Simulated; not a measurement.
**Predicting a coupling of KNiF3 from a short series in U**

One exchange coupling of KNiF3 was computed for several values of U. Fit a simple law to all rows but one, and predict the row left out.

Method: PBEsol with U = 6 eV on Ni d; plane-wave spin-polarised DFT, collinear, default PAW files, exchange couplings from one run's states.

## (1) Set-up

It takes space group Pm-3m (No. 221, cubic). The conventional cell has a = 4.008 Å, b = 4.008 Å, c = 4.008 Å, α = 90.00°, β = 90.00°, γ = 90.00°. Nearest to K lie 12 F at 2.83 Å. Ni has 6 F at 2.00 Å nearest. Nearest to F lie 2 Ni at 2.00 Å and 4 K at 2.83 Å. Farther neighbours and most contacts between anions are not listed.

As a file:

```cif
data_structure
_symmetry_space_group_name_H-M 'P 1'
_symmetry_Int_Tables_number 1
_cell_length_a 8.0161
_cell_length_b 5.6683
_cell_length_c 5.6683
_cell_angle_alpha 60.000
_cell_angle_beta 45.000
_cell_angle_gamma 45.000
_cell_volume 128.78
loop_
_atom_site_label
_atom_site_type_symbol
_atom_site_fract_x
_atom_site_fract_y
_atom_site_fract_z
_atom_site_occupancy
K1 K 0.00000 0.00000 0.00000 1
K2 K 0.50000 0.00000 0.00000 1
Ni3 Ni 0.75000 0.50000 0.50000 1
Ni4 Ni 0.25000 0.50000 0.50000 1
F5 F 0.50000 0.50000 0.50000 1
F6 F 0.00000 0.50000 0.50000 1
F7 F 0.00000 0.00000 0.50000 1
F8 F 0.50000 0.00000 0.50000 1
F9 F 0.00000 0.50000 0.00000 1
F10 F 0.50000 0.50000 0.00000 1
```

## (2) The reference run

The input, input.yaml:

```yaml
crystal:
  lattice:
    - [8.01614306, 0.0, 0.0]
    - [4.00807153, 4.00807153, 0.0]
    - [4.00807153, 0.0, 4.00807153]
  atoms:
    - { symbol: K, position: [0.0, 0.0, 0.0] }
    - { symbol: K, position: [0.5, 0.0, 0.0] }
    - { symbol: Ni, position: [0.75, 0.5, 0.5], spin: 1.7 }
    - { symbol: Ni, position: [0.25, 0.5, 0.5], spin: -1.7 }
    - { symbol: F, position: [0.5, 0.5, 0.5] }
    - { symbol: F, position: [0.0, 0.5, 0.5] }
    - { symbol: F, position: [0.0, 0.0, 0.5] }
    - { symbol: F, position: [0.5, 0.0, 0.5] }
    - { symbol: F, position: [0.0, 0.5, 0.0] }
    - { symbol: F, position: [0.5, 0.5, 0.0] }
magnetization:
  spin_polarized: true
kpoints:
  mp_grid: { grid: [4, 8, 8] }
  band_path:
    path:
      - [0.0, 0.0, 0.0]
      - [0.0, 0.5, 0.0]
      - [0.25, 0.625, 0.25]
      - [0.75, 0.75, 0.375]
      - [0.0, 0.0, 0.0]
      - [0.5, 0.5, 0.5]
      - [0.5, 0.75, 0.25]
    npoints: 11
hamiltonian:
  xc: pbesol
  hubbard:
    sites: [{ species: Ni, l: d, u_eff: 6.0, starting_ns: occupation_matrices }]
    projectors: ortho-atomic
scf:
  occupations: { method: fermi_dirac, width: 0.05 }
  lower_state_search: "off"
output:
  write_bands: true
  eigenstates:
    nscf_kmesh: { grid: [4, 8, 8] }
    top_band: c96
    exchange_couplings: { magnetic: [{ species: Ni }] }
checkpoint:
  read: ground.run
```

On the command line:

```
> dft run input.yaml --threads 4 --pin off --max-ram 15360MiB --backend cpu --events-out ev --progress --plain --runs-dir out
```

Numbers of over 12 decimals in the logs are rounded to 6 here.

Log:

```text
[...]
k-point 0 ↑: bands = [... 44 lower, 3.6247, 3.7311, 3.7311, 3.7311, 9.6880, 9.6880, 9.9912, 13.7923, ... 8 higher]
  k-point 1 ↑: bands = [... 44 lower, 3.6979, 3.7073, 3.7218, 3.7218, 9.5973, 9.6885, 10.2964, 13.8818, ... 8 higher]
  k-point 2 ↑: bands = [... 44 lower, 3.6157, 3.6526, 3.7508, 3.7508, 9.3874, 9.6890, 11.1233, 13.9832, ... 8 higher]
  k-point 18 ↓: bands = [... 44 lower, 3.6237, 3.6237, 3.9487, 3.9487, 9.4913, 9.4913, 12.4407, 12.5438, ... 8 higher]
Occupation matrices written to <dir>
[key lines of the parts left out:]
SCF converged after 16 iterations
Magnetization: 0.0000 μB (48.0000 up, 48.0000 down)
Free energy (F): -19447.848761 eV
Fermi energy:    6.588307 eV
```

Wall time 3.4 min (4 threads of Arm Neoverse V2, shared host); peak memory 2.1 GiB; 13 min of CPU time.

The state is antiferromagnetic, the couplings are taken by the formula for constrained moments, and E = −Σ J_ij e_i·e_j over ordered pairs of unit vectors. The series follows the Ni–Ni pairs at 4.01 Å that are the strongest in this run. The other runs read the same saved state with another U_eff and converge it again.

## (3) The series

| U (eV) | J (meV) | mean-field temperature (K) | largest moment (μB) | cheapest rotation on the mesh | gap |
| --- | --- | --- | --- | --- | --- |
| 0 | -15.03 | 707 | 1.51 | not negative | open |
| 3.6 | ? | ? | ? | ? | ? |
| 6 | -5.729 | 260 | 1.72 | not negative | open |
| 8.4 | -3.819 | 172 | 1.76 | not negative | open |

The cheapest rotation is the lowest energy of a small turn of the moments; a negative one marks a state that is not the lowest by its couplings. Wanted: J at U = 3.6 eV.

## (4) The fit

As a first guess: antiferromagnetic exchange by virtual hops, direct or through an anion, goes as t²/(U + Δ) in its simplest form, with a hopping t and an offset Δ that U does not change. Then 1/|J| is a straight line in U: 1/|J| = a + b U.

| x = U | y = 1/\|J\| | x − x̄ | y − ȳ | fit |
| --- | --- | --- | --- | --- |
| 0 | 0.06653 | -4.8 | -0.101 | 0.06088 |
| 6 | 0.1746 | 1.20 | 0.00691 | 0.1943 |
| 8.4 | 0.2618 | 3.60 | 0.0942 | 0.2477 |

With x̄ = 4.8 and ȳ = 0.1676, least squares gives b = Σ(x − x̄)(y − ȳ)/Σ(x − x̄)² = 0.02224 and a = ȳ − b x̄ = 0.06088. At x = 3.6 the line gives y = 0.1410, so J = -7.09 meV.

## (5) Results

```
J predicted by the fit                     : -7.09 meV
J of the withheld run                      : -8.52 meV
mean-field temperature of the withheld run : 389 K
largest moment of the withheld run         : 1.67 μB
its cheapest rotation and gap              : not negative, open
```

What this shows: The fit predicts -7.09 meV, and the withheld run gave -8.52 meV: a miss of 17 %. The line holds the rows used within 11 % of J, so the simple law is only rough over this range. No offset Δ is read from this fit.

To bear in mind: Temperatures are mean-field values for classical spins, which lie above the model's own transition. Against total energies, these couplings put the other orders at 21 meV («antiferro q=(0,1/2,1/2) +−», self-consistent 22), 44 meV («antiferro q=(0,0,1/2) +−», self-consistent 45) and 69 meV («ferro +», self-consistent 71) a magnetic atom above «antiferro q=(1/2,1/2,1/2) +−» (free energies at a smearing of 0.05 eV; pairs out to 9.8 Å, the last 1 Å of which moves the sums by up to 0.048 meV; q in fractions of the reciprocal vectors of the smallest cell). The cell is a computed entry of a database, at its computed volume; whether it is the phase that this substance takes at low temperature was not checked, so the results belong to this structure alone. The program's own search for lower states was off in the run that this rests on.

[Logs and program files are shortened in this print: banners, set-up blocks, solver, clock and traceback lines can be left out without a mark of their own.]

[Logs are printed without paths, hosts, clocks, repeated set-up lines and the standing remarks that a program may print on its own settings, such as how far it seeks lower states.]

[Hosts, paths, dates, database ids (printed as entryN), source tags and the programs' standing remarks are cut or masked in the printed files.]

[Where a cell is said to come from a database of computed structures, the database is the Materials Project.]
